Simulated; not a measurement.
# Zr with a Zr vacancy: spectral function in the small cell's zone, part 2 of 2

How much of the parent's band structure survives the defect in Zr with a Zr vacancy?

DFT, LDA, plane-wave PAW, default files, scalar-relativistic.

So far. Step 2 (The host crystal): At this lattice the functional leaves a pressure of -6.1 GPa, which narrows the bands against the functional's own equilibrium. Step 2 (The host crystal): The run ends at a pressure of -6.05 GPa.

## (4) Unfolding onto the small cell

The supercell folds the bands of 8 small cells together. Projecting each state on the small cell's wave vectors undoes that and gives the initial-state part of what angle-resolved photoemission maps, without matrix elements.

input.yaml reads:

```yaml
crystal:
  lattice:
    - [-4.848, 2.798994105, 5.147]
    - [-4.848, 2.798994105, -5.147]
    - [-3.232, -5.59798821, 5.147]
  atoms:
    - { symbol: Zr, position: [0.2919365027, 0.0419365027, 0.5] }
    - { symbol: Zr, position: [0.7919365027, 0.5419365027, 0.5] }
    - { symbol: Zr, position: [0.6680379023, 0.1665789644, 0.2514186879] }
    - { symbol: Zr, position: [0.1651602765, 0.6694565901, 0.2514186879] }
    - { symbol: Zr, position: [0.0456667372, 0.2880164465, 0.0] }
    - { symbol: Zr, position: [0.5380164465, 0.7956667372, 0.0] }
    - { symbol: Zr, position: [0.9194565901, 0.9151602765, 0.7485813121] }
    - { symbol: Zr, position: [0.4165789644, 0.4180379023, 0.7485813121] }
    - { symbol: Zr, position: [0.2064203983, 0.4559098206, 0.4994894223] }
    - { symbol: Zr, position: [0.7059098206, 0.9564203983, 0.5005105777] }
    - { symbol: Zr, position: [0.59134307, 0.5831380084, 0.2417949384] }
    - { symbol: Zr, position: [0.0768369607, 0.0843428446, 0.2575058839] }
    - { symbol: Zr, position: [0.9568856418, 0.7068856418, 0.0] }
    - { symbol: Zr, position: [0.8331380084, 0.34134307, 0.7582050616] }
    - { symbol: Zr, position: [0.3343428446, 0.8268369607, 0.7424941161] }
kpoints:
  mp_grid: { grid: [6, 6, 6] }
scf:
  occupations: { method: fermi_dirac, width: 0.05 }
  n_extra_bands: 19
hamiltonian:
  xc: lda
  pseudopotentials: { kind: paw }
output:
  forces: true
  stress: true
  dos:
    projected: true
    de: 0.05
    e_range: [-30, 12]
    method: { smearing: { sigma: 0.1, scheme: gaussian } }
  eigenstates:
    kpoints:
      - [0.0, 0.0, 0.0]
      - [-0.05, -0.05, -0.1]
      - [-0.1, -0.1, -0.2]
      - [-0.15, -0.15, -0.3]
      - [-0.2, -0.2, -0.4]
      - [-0.25, -0.25, -0.5]
      # [... 38 more points ...]
      - [0.41666667, 0.41666667, 0.22222333]
      - [0.5, -0.5, 0.166668]
    e_range: [-9.0, 4.0]
    unfold: { supercell_matrix: [[-1, 1, 1], [-1, 1, -1], [-2, -2, 1]] }
```

On the command line:

```bash
$ dft run input.yaml --threads 2 --pin off --max-ram 6144MiB --backend cpu --events-out ev --progress --plain --runs-dir out
```

Numbers of over 12 decimals in the logs are rounded to 6 here.

Log:

```text
[...]
Crystal: 15 atoms, lattice volume = 372.492 Å³
Basis set: ecut = 420 eV, 7295 PW (Γ)
Bands: 109, of which v1, the nominal top of the filled ones, is band 90 counted from 1 (89 counted from 0)
Symmetry: 4 space group operations
[...]
k-points: 46 of 216 (time reversal used)
[...]
SCF iter   1: F=—  HF=-61159.021030 eV  |F-HF|=—  |Δ(HF+E_count)|=         —  Δρ=6.72e-3  dr2=2.27e-1  ethr=1.77e-3  ⟨swp⟩=7.0  Hψ=20225  notcnv=0
[...]
SCF iter  10: F=-61158.998860 eV  HF=-61158.998860 eV  |F-HF|=5.23e-8  |Δ(HF+E_count)|=   2.45e-8  Δρ=1.94e-6  dr2=5.94e-8  ethr=5.56e-11  ⟨swp⟩=5.8  Hψ=15726  notcnv=0
the search or the solves at the SCF's close seem to have found levels that the self-consistency loop had missed (the run counts 1). By its estimate they hold under 1e-12 electrons; where the run keeps them, the occupations were computed again with them
SCF 1 converged in 10 iterations: F = -61158.998860 eV  dr2 = 5.94e-8
[...]
NSCF: frozen V_eff on 46 k-points
SCF converged after 10 iterations
Free energy (F): -61158.998860 eV
[...]
Internal energy: -61158.862418 eV  (E = F + TS)
E sigma→0 (E₀):  -61158.930639 eV
Entropy (-TS):   -0.136442 eV (-9.096 meV/atom)
Fermi energy:    12.549010 eV
[...]
--- Forces (eV/Å), atoms counted from 1 ---
  atom   1  Zr    -0.00988472     0.00570695     0.00000000
  atom   2  Zr    -0.00988472     0.00570695     0.00000000
  atom   3  Zr    -0.00007992     0.00117556     0.00080186
  atom   4  Zr    -0.00007992     0.00117556    -0.00080186
  atom   5  Zr    -0.00552490     0.00318980     0.00632091
  atom   6  Zr    -0.00552490     0.00318980    -0.00632091
  atom   7  Zr    -0.00105802    -0.00051857     0.00080186
  atom   8  Zr    -0.00105802    -0.00051857    -0.00080186
  atom   9  Zr     0.00396637    -0.00018971     0.00000000
  atom  10  Zr     0.00214747    -0.00334012     0.00000000
  atom  11  Zr     0.01051033    -0.00773524     0.00000000
  atom  12  Zr     0.00417450    -0.00991622    -0.00000000
  atom  13  Zr    -0.01039776     0.00600315     0.00000000
  atom  14  Zr     0.01195407    -0.00523459     0.00000000
  atom  15  Zr     0.01067495     0.00134288    -0.00000000
  max |Σ_I F_I| component: 6.52e-5 eV/Å
--- Stress (GPa, compression-positive) ---
       -7.676876       0.044888       0.000000
        0.044888      -7.625044       0.000000
        0.000000       0.000000      -7.254350
  P = ⅓ Tr σ = -7.5188 GPa (-75.188 kbar)
--- Band table (eV; the first three rows and the last of 46) ---
  k-point 0: bands = [... 86 lower, 12.1041, 12.4958, 12.5321, 12.6110, 12.8168, 12.8500, 12.9057, 12.9131, ... 15 higher]
  k-point 1: bands = [... 86 lower, 12.0749, 12.3236, 12.4919, 12.5553, 12.7519, 12.7672, 12.9099, 13.0023, ... 15 higher]
  k-point 2: bands = [... 86 lower, 12.0627, 12.2178, 12.2751, 12.5330, 12.8944, 12.9058, 12.9221, 12.9358, ... 15 higher]
  k-point 45: bands = [... 86 lower, 12.0764, 12.1317, 12.4582, 12.4630, 12.6318, 12.6701, 12.7794, 12.7819, ... 15 higher]
```

It took 6 min on 2 threads of Arm Neoverse V1, shared host; peak memory 2 GiB; 12 min of CPU time.

Numbers from this step:

| Item | Value |
| --- | --- |
| pressure | -7.519 GPa |
| zero of energy | Fermi level |
| share of occupied states in no projected shell | 0.0064 of the occupied states in the window |
| DOS at the Fermi level | 16.59 states/eV/cell |

A(k,E), total over k along the path and E. Zero: Fermi level.

Ten even steps from '0' (0.0 eV⁻¹) to '9' (4.8 eV⁻¹), each cell a mean:
```
652465443222344467999524101300
123011234453331311642342000332
013223331001002210146310000144
001321002210014100001454211352
000110000265451000000002455327
000021002645750000000000000035
001335456333202000000000000141
012013552100201100000001212510
320012210000110133100155565100
000010000000000000201510000000
000110000000010000055000000000
000100000000002000010000000000
002000000000001100100000000000
021000000000000201100000000000
310000000000000032000000000000
000000000000000000000000000000
000000000000000000000000000000
000000000000000000000000000000
000000000000000000000000000000
000000000000000000000000000000
000000000000000000000000000000
000000000000000000000000000000
```
Columns: k along the path (Å⁻¹) from 0 to 5.45 (not evenly spaced); rows upwards: E (eV) from -8.7 to 1.08.

Peaks of A(k,E) at the labelled points: for each region the eleven nearest the zero at most, each over 6 % of that point's highest, and the highest may be left out; weight and spread sum the levels within three half widths or 0.3 eV, so near peaks share levels. Peaks of the spectral function, the first 40 of 47 rows:

| point | weight on | E (eV) | A (1/eV) | weight near the peak | rms spread of levels (eV) |
| --- | --- | --- | --- | --- | --- |
| Γ | total | -5.36 | 6.161 | 0.975 | 0 |
| Γ | total | -2.78 | 5.642 | 0.884 | 0 |
| Γ | total | -0.02 | 1.242 | 0.21 | 0.035 |
| Γ | total | 0.44 | 0.743 | 0.462 | 0.125 |
| Γ | total | 0.7 | 2.81 | 0.977 | 0.121 |
| Γ | total | 0.84 | 3.827 | 1.664 | 0.167 |
| Γ | total | 1.12 | 6.955 | 2.366 | 0.16 |
| M | total | -1.42 | 0.621 | 0.098 | 0.074 |
| M | total | -0.38 | 0.579 | 0.231 | 0.123 |
| M | total | -0.22 | 1.109 | 0.277 | 0.117 |
| M | total | 0.12 | 3.621 | 0.941 | 0.095 |
| M | total | 0.2 | 2.72 | 0.985 | 0.115 |
| M | total | 0.48 | 0.877 | 1.323 | 0.21 |
| M | total | 0.66 | 3.726 | 1.092 | 0.104 |
| M | total | 0.76 | 3.805 | 1.356 | 0.162 |
| M | total | 1.06 | 2.796 | 0.848 | 0.1 |
| M | total | 1.16 | 2.589 | 0.85 | 0.1 |
| K | total | -2.52 | 0.836 | 0.151 | 0.059 |
| K | total | -1.82 | 3.02 | 0.95 | 0.098 |
| K | total | -1.64 | 3.346 | 0.944 | 0.094 |
| K | total | -1.12 | 10.01 | 2.514 | 0.116 |
| K | total | -0.88 | 5.722 | 2.589 | 0.126 |
| K | total | -0.54 | 1.067 | 0.305 | 0.153 |
| K | total | 0.36 | 5.538 | 1.391 | 0.094 |
| K | total | 0.6 | 1.986 | 1.459 | 0.125 |
| K | total | 0.94 | 2.496 | 0.454 | 0.06 |
| A | total | -3.8 | 6.504 | 1.869 | 0.1 |
| A | total | -3.6 | 5.898 | 1.869 | 0.1 |
| A | total | -0.08 | 3.398 | 0.519 | 0.038 |
| A | total | 0.24 | 7.811 | 1.319 | 0.044 |
| A | total | 0.66 | 3.618 | 2.887 | 0.092 |
| A | total | 0.88 | 10.36 | 2.861 | 0.087 |
| L | total | -2.74 | 2.68 | 1.734 | 0.075 |
| L | total | -2.58 | 7.35 | 1.853 | 0.108 |
| L | total | -2.28 | 1.058 | 1.042 | 0.089 |
| L | total | -1.62 | 0.52 | 0.143 | 0.149 |
| L | total | -1.26 | 0.568 | 0.088 | 0.076 |
| L | total | -0.84 | 6.227 | 1.542 | 0.06 |
| L | total | -0.32 | 0.693 | 0.137 | 0.077 |
| L | total | -0.02 | 0.468 | 0.135 | 0.139 |

The DOS has structure finer than the step of the table below, so its rows give means over 2 eV, whole bins alone (the curve runs from -28.9 to 0.875 eV). Peaks (eV: height): total -26.4: 148; Zr 4d -0.6: 21.2, 0.6: 24.1; Zr 5s -26.9: 1.13, -2.7: 5.19, 0.5: 1.43; Zr 5p* -0.4: 1.07, 0.6: 1.37; Zr 4p -26.4: 147.

* holds the states left over by the projection beside any projected weight of its own. DOS against E, zero at the Fermi level; means over each step; values in states/eV/cell:

| E (eV) | total | Zr 4d | Zr 5s | Zr 5p* | Zr 4p |
| --- | --- | --- | --- | --- | --- |
| -26 | 40.5 | 0.326 | 0.218 | 0 | 39.9 |
| -24 | 0 | 0 | 0 | 0 | 0 |
| -22 | 0 | 0 | 0 | 0 | 0 |
| -20 | 0 | 0 | 0 | 0 | 0 |
| -18 | 0 | 0 | 0 | 0 | 0 |
| -16 | 0 | 0 | 0 | 0 | 0 |
| -14 | 0 | 0 | 0 | 0 | 0 |
| -12 | 0 | 0 | 0 | 0 | 0 |
| -10 | 0 | 0 | 0 | 0 | 0 |
| -8 | 0 | 0 | 0 | 0 | 0 |
| -6 | 0.108 | 7.2e-4 | 0.106 | 9.2e-4 | 0 |
| -4 | 2.61 | 0.346 | 2.19 | 0.0764 | 0 |
| -2 | 16.8 | 13.3 | 3.08 | 0.382 | 0 |

Simulated valence spectra by photon energy, shown to 13 eV, since a deeper line would dwarf them at some energies; the 100 % can be that line's tail at the edge; this run's widths, added to any smearing of the DOS itself: Gaussian 0.6 eV, Lorentzian 0.2 eV plus 0.08 an eV of depth. Table of intensity by binding energy, zero at the Fermi level; values in % of the maximum within 13 eV:

| binding energy (eV) | 21.2 eV | 100 eV | 150 eV | 1486.7 eV | 5950 eV |
| --- | --- | --- | --- | --- | --- |
| -1.0 | 3.33 | 3.96 | 3.65 | 4.36 | 6.79 |
| -0.5 | 10.2 | 10.8 | 10.5 | 11.2 | 13.6 |
| 0.0 | 50.1 | 50.5 | 50.3 | 50.7 | 51.7 |
| 0.5 | 95.7 | 95.7 | 95.7 | 95.7 | 94.2 |
| 1.0 | 96.2 | 96.7 | 96.4 | 96.6 | 96.9 |
| 1.5 | 86.8 | 89.3 | 87.7 | 88.7 | 96.9 |
| 2.0 | 74.7 | 80.4 | 76.8 | 79.1 | 99.9 |
| 2.5 | 51.0 | 60.1 | 54.5 | 58.2 | 92.5 |
| 3.0 | 23.5 | 33.0 | 27.1 | 31.2 | 67.7 |
| 3.5 | 8.68 | 16.5 | 11.7 | 15.3 | 45.6 |
| 4.0 | 3.98 | 10.2 | 6.41 | 9.49 | 33.7 |
| 4.5 | 2.21 | 7.04 | 4.13 | 6.72 | 25.5 |
| 5.0 | 1.39 | 4.69 | 2.75 | 4.80 | 17.7 |
| 5.5 | 0.965 | 2.96 | 1.85 | 3.44 | 11.3 |
| 6.0 | 0.721 | 2.14 | 1.40 | 2.82 | 8.42 |
| 6.5 | 0.565 | 1.83 | 1.20 | 2.60 | 7.63 |
| 7.0 | 0.458 | 1.69 | 1.09 | 2.53 | 7.44 |
| 7.5 | 0.379 | 1.63 | 1.02 | 2.52 | 7.48 |
| 8.0 | 0.319 | 1.60 | 0.983 | 2.55 | 7.64 |
| 8.5 | 0.273 | 1.60 | 0.965 | 2.61 | 7.90 |
| 9.0 | 0.236 | 1.62 | 0.962 | 2.70 | 8.22 |
| 9.5 | 0.207 | 1.66 | 0.970 | 2.80 | 8.60 |
| 10.0 | 0.182 | 1.71 | 0.988 | 2.93 | 9.03 |
| 10.5 | 0.162 | 1.78 | 1.02 | 3.07 | 9.53 |
| 11.0 | 0.145 | 1.86 | 1.05 | 3.24 | 10.1 |
| 11.5 | - | 1.96 | 1.10 | 3.43 | 10.7 |
| 12.0 | - | 2.07 | 1.15 | 3.64 | 11.4 |
| 12.5 | - | 2.19 | 1.21 | 3.88 | 12.2 |

Maxima picked by a test of local sharpness, so broad peaks and shoulders can be missing; peaks within 0.45 eV of a curve's cut are left out. Valence peaks, by row:

| photon energy (eV) | binding energy (eV) | height (% of the maximum within 13 eV) | main shell | its share (%) |
| --- | --- | --- | --- | --- |
| 21.2 | 0.7 | 100 | Zr 4d | 99.86 |
| 100 | 26.6 | 279.9 | Zr 4p | 99.49 |
| 100 | 0.7 | 100 | Zr 4d | 95.31 |
| 150 | 26.6 | 148.5 | Zr 4p | 99.17 |
| 150 | 0.7 | 100 | Zr 4d | 98.09 |
| 1487 | 26.6 | 510.1 | Zr 4p | 99.74 |
| 1487 | 0.7 | 100 | Zr 4d | 95.54 |
| 5950 | 26.6 | 1627 | Zr 4p | 99.84 |
| 5950 | 2 | 100 | Zr 4d | 57.01 |
| 5950 | 0.75 | 98.4 | Zr 4d | 77.5 |

Shapes are the site's partial DOS without matrix elements, which overweights lines from ligand s bands. Table of intensity, Zr L-beta2 by emission energy less the core level's binding energy, zero at the Fermi level; read off at these points:

emission energy less the core level's binding energy (eV), intensity, Zr L-beta2 (% of the unpolarised maximum) and a bar:
```
      -28        1.0 
      -27        1.3 
      -26        1.2 
      -25        0.8 
      -24        0.6 
      -23        0.5 
      -22        0.4 
      -21        0.4 
      -20        0.4 
      -19        0.4 
      -18        0.5 
      -17        0.5 
      -16        0.6 
      -15        0.6 
      -14        0.7 
      -13        0.8 
      -12        1.0 
      -11        1.2 
      -10        1.5 
       -9        1.9 
       -8        2.6 #
       -7        3.6 #
       -6        5.5 ##
       -5        9.2 ###
       -4       18.6 #####
       -3       44.5 #############
       -2       83.9 #########################
       -1       99.8 ##############################
        0       65.8 ####################
        1       23.9 #######
```

Window up to 0.9 eV. Shell moments, by row:

| element | shell | occupied states an atom | centre of occupied part (eV) | rms width of occupied part (eV) | centre up to the window's top (eV) | rms width up to the window's top (eV) |
| --- | --- | --- | --- | --- | --- | --- |
| Zr | 5s | 0.8281 | -3.714 | 4.975 | -3.357 | 4.905 |
| Zr | 4p | 5.913 | -26.6 | 0.266 | -26.6 | 0.266 |
| Zr | 5p* | 0.1224 | -1.301 | 1.052 | -0.5967 | 1.225 |
| Zr | 4d | 3.135 | -1.731 | 3.316 | -1.064 | 2.974 |

Recipe: projected DOS times atomic cross section and asymmetry factor (unpolarised light, 54.7° from the beam), occupied states only, Fermi edge at 300 K, a Lorentzian width of 0.2 eV growing by 0.08 eV per eV of binding energy, and a resolution of 0.6 eV. Curves are cut 10 eV under the photon energy, above any shell that the free atom's threshold puts out of reach, or at the lower edge of the window: 11.2 eV at 21.2 eV, 28.9 eV at 100 eV, 28.9 eV at 150 eV, 28.9 eV at 1486.7 eV and 28.9 eV at 5950 eV. A star in tables and legends marks shells that hold the states left over by the projection (0.6 % of the filled ones), a stand-in for orbitals that the files don't project on. Matrix elements of the solid and inelastic losses aren't modelled, nor non-dipole terms, which matter above 3 keV.

Share of each shell in the spectrum's area (%), by photon energy:

| shell | 21.2 eV | 100 eV | 150 eV | 1486.7 eV | 5950 eV |
| --- | --- | --- | --- | --- | --- |
| Zr 5s | 0.2 | 2.8 | 1.7 | 1.3 | 2.7 |
| Zr 4p | 0.0 | 77.2 | 65.4 | 86.4 | 93.9 |
| Zr 4d | 99.8 | 19.9 | 32.9 | 12.3 | 3.3 |

States with weight above 0.08 nearest the zero at Γ of the zone, within the window kept, -5.4 to 1.2 eV (levels that the program groups as degenerate share a row):

| E (eV) | weight, total |
| --- | --- |
| -5.36 | 0.97 |
| -2.78 | 0.88 |
| -0.02 | 0.14 |
| 0.70 | 0.35 |
| 0.84 | 0.50 |
| 1.10 | 0.77 |
| 1.17 | 0.61 |

States with weight above 0.08 nearest the zero at M of the zone, within the window kept, -5.4 to 1.2 eV (levels that the program groups as degenerate share a row):

| E (eV) | weight, total |
| --- | --- |
| -1.98 | 0.43 |
| -1.80 | 0.34 |
| -1.75 | 0.10 |
| -0.23 | 0.10 |
| 0.11 | 0.47 |
| 0.21 | 0.28 |
| 0.66 | 0.46 |
| 0.76 | 0.43 |
| 1.05 | 0.32 |
| 1.17 | 0.32 |

States with weight above 0.08 nearest the zero at K of the zone, within the window kept, -5.4 to 1.2 eV (levels that the program groups as degenerate share a row):

| E (eV) | weight, total |
| --- | --- |
| -1.10 | 0.81 |
| -0.90 | 0.20 |
| -0.87 | 0.65 |
| -0.54 | 0.09 |
| 0.34 | 0.65 |
| 0.37 | 0.12 |
| 0.39 | 0.09 |
| 0.47 | 0.22 |
| 0.60 | 0.22 |
| 0.94 | 0.36 |

States with weight above 0.08 nearest the zero at A of the zone, within the window kept, -5.4 to 1.2 eV (levels that the program groups as degenerate share a row):

| E (eV) | weight, total |
| --- | --- |
| -0.09 | 0.08 |
| -0.09 | 0.42 |
| 0.23 | 0.97 |
| 0.23 | 0.19 |
| 0.28 | 0.12 |
| 0.65 | 0.11 |
| 0.67 | 0.29 |
| 0.83 | 0.88 |
| 0.86 | 0.18 |
| 0.88 | 0.41 |

The largest force component on a free atom is 0.012 eV/Å, so the atoms are at rest for these settings too. At the Fermi level the DOS is 16.59 states/eV a cell, and on the broadened curves Zr 4d holds 88 % of the total there.

## (5) What came out

* least gap of the main run, on its meshes and path: under 0.05 eV or none
* weight of the stored levels near the edges (6 eV each way at most) held by levels of under half a state: 59 %, in 25.2 levels a point
* strongest listed peak within 13 eV of the zero, at 1486.7 eV: 0.7 eV binding, mostly Zr 4d
* strongest listed peak within 13 eV of the zero, at 21.2 eV: 0.7 eV binding, mostly Zr 4d
* Zr 4d centre of the filled part: -1.73 eV (3.1 states an atom)

**Reading.** In Zr with a Zr vacancy, 19 % of the unfolded weight of the stored levels near the edges (6 eV each way at most) lies in levels of weight 0.8 or more, which follow one band of the small cell, and 59 % in levels under 0.5 (counting the strongest levels, 40 or so a point); close or degenerate levels can share a band's weight without a visible splitting, and the cell has no clear gap on its mesh. At 21.2 eV the valence spectrum has its highest listed peak within 10.8 eV at 0.7 eV (Zr 4d). At 1486.7 eV the valence spectrum has its highest listed peak within 13 eV at 0.7 eV (Zr 4d), and the deeper Zr 4p line at 26.6 eV is higher still (without the spin–orbit splitting that a measurement shows). The shell named is the one with most of the intensity, cross sections included, not always the one with most states there. Point labels of the unfolded spectra are those of the small cell's ideal zone; band tables of other cells use their own zones, and a strained cell shifts the points a little. One cell of 15 atoms and one direction of each star were sampled; over many such cells the split levels would merge into broadened bands.

[Logs are printed without paths, hosts, clocks, repeated set-up lines and the standing remarks that a program may print on its own settings, such as how far it seeks lower states.]

[Hosts, paths, dates, database ids (printed as entryN), source tags and the programs' standing remarks are cut or masked in the printed files.]

[Maps of the electrostatic potential energy from the program leave out the sawtooth potential of an applied field or a dipole correction, so their vacuum need not be flat; work functions include it.]
